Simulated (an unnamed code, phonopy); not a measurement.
# NaCl: free energy at 0 K against volume, fitted and tested on a withheld row

The database entry behind the starting cell differs from later determinations by our own check (an axis about 0.4 % short against later determinations), so it need not match the best structure at ambient conditions.

System: NaCl, 1 Na and 1 Cl in the cell, space group Fm-3m. From the study “How NaCl (Fm-3m) expands on warming”.

Method: DFT PBE+D3(BJ), scalar-relativistic, plane waves, PAW (unnamed code).

Results; the value marked ? is withheld:

| volume (Å³/atom) | free energy at 0 K (meV/atom) |
| --- | --- |
| 21.703 | 2.80 |
| 22.03 | 2.53 |
| 22.318 | 2.97 |
| 22.951 | 5.89 |
| 23.602 | 11.37 |
| 24.271 | 19.22 |
| 24.959 | ? |

**Question.** What free energy at 0 K should the row at volume = 24.959 Å³/atom hold? Fit a suitable law to the other rows.

**Law.** Energy against volume follows the Birch–Murnaghan form, which is a polynomial in the Eulerian strain: third order, a cubic in t = (V/22.951)^(−2/3) − 1. In symbols, E = c0 + c1 t + c2 t² + c3 t³, with free energy at 0 K in meV/atom.

**Fit.** Least squares on 6 rows gives c0 = 5.8895, c1 = -227.058, c2 = 3791.8 and c3 = 1153.96.

| volume (Å³/atom) | t | computed | fit | computed − fit |
| --- | --- | --- | --- | --- |
| 21.703 | 0.037977 | 2.80 | 2.798 | 0.002 |
| 22.03 | 0.02768 | 2.53 | 2.534 | -0.004 |
| 22.318 | 0.01882 | 2.97 | 2.967 | 0.003 |
| 22.951 | 0 | 5.89 | 5.889 | 0.000 |
| 23.602 | -0.018474 | 11.37 | 11.371 | -0.001 |
| 24.271 | -0.036594 | 19.22 | 19.220 | 0.000 |

The slope vanishes at t = 0.02954, so the minimum lies at V = 22.951 × (1 + t)^(−3/2) = 21.97 Å³/atom. There B = V d²E/dV² = (4/9)(1 + t)² (d²E/dt²) / V = 26.8 GPa.

**Prediction.** At volume = 24.959 Å³/atom, t = -0.054381, so the law predicts 29.265 meV/atom. The computed value is 29.24 meV/atom, 0.025 below the prediction. The row lies beyond the fitted rows, so this is an extrapolation. The miss is 11 times the rms residual of the fit, 0.002.

Wall times in the study that this comes from, which may hold more runs than are used here (unnamed code, PBE+D3(BJ), NaCl, 2 atoms, k-mesh 8×8×8), all on 4 threads of Arm Neoverse V2, shared host:

| run | cutoff | q-mesh | wall time |
| --- | --- | --- | --- |
| cell relaxation | 420 eV | – | 1.2 s |
| DFPT phonons and thermal expansion | 487.2 eV | 4×4×4 | 7.5 min |

[Hosts, paths, dates, database ids (printed as entryN), source tags and the programs' standing remarks are cut or masked in the printed files.]

[A step with changed settings may run another functional than the one named; its input shows which.]
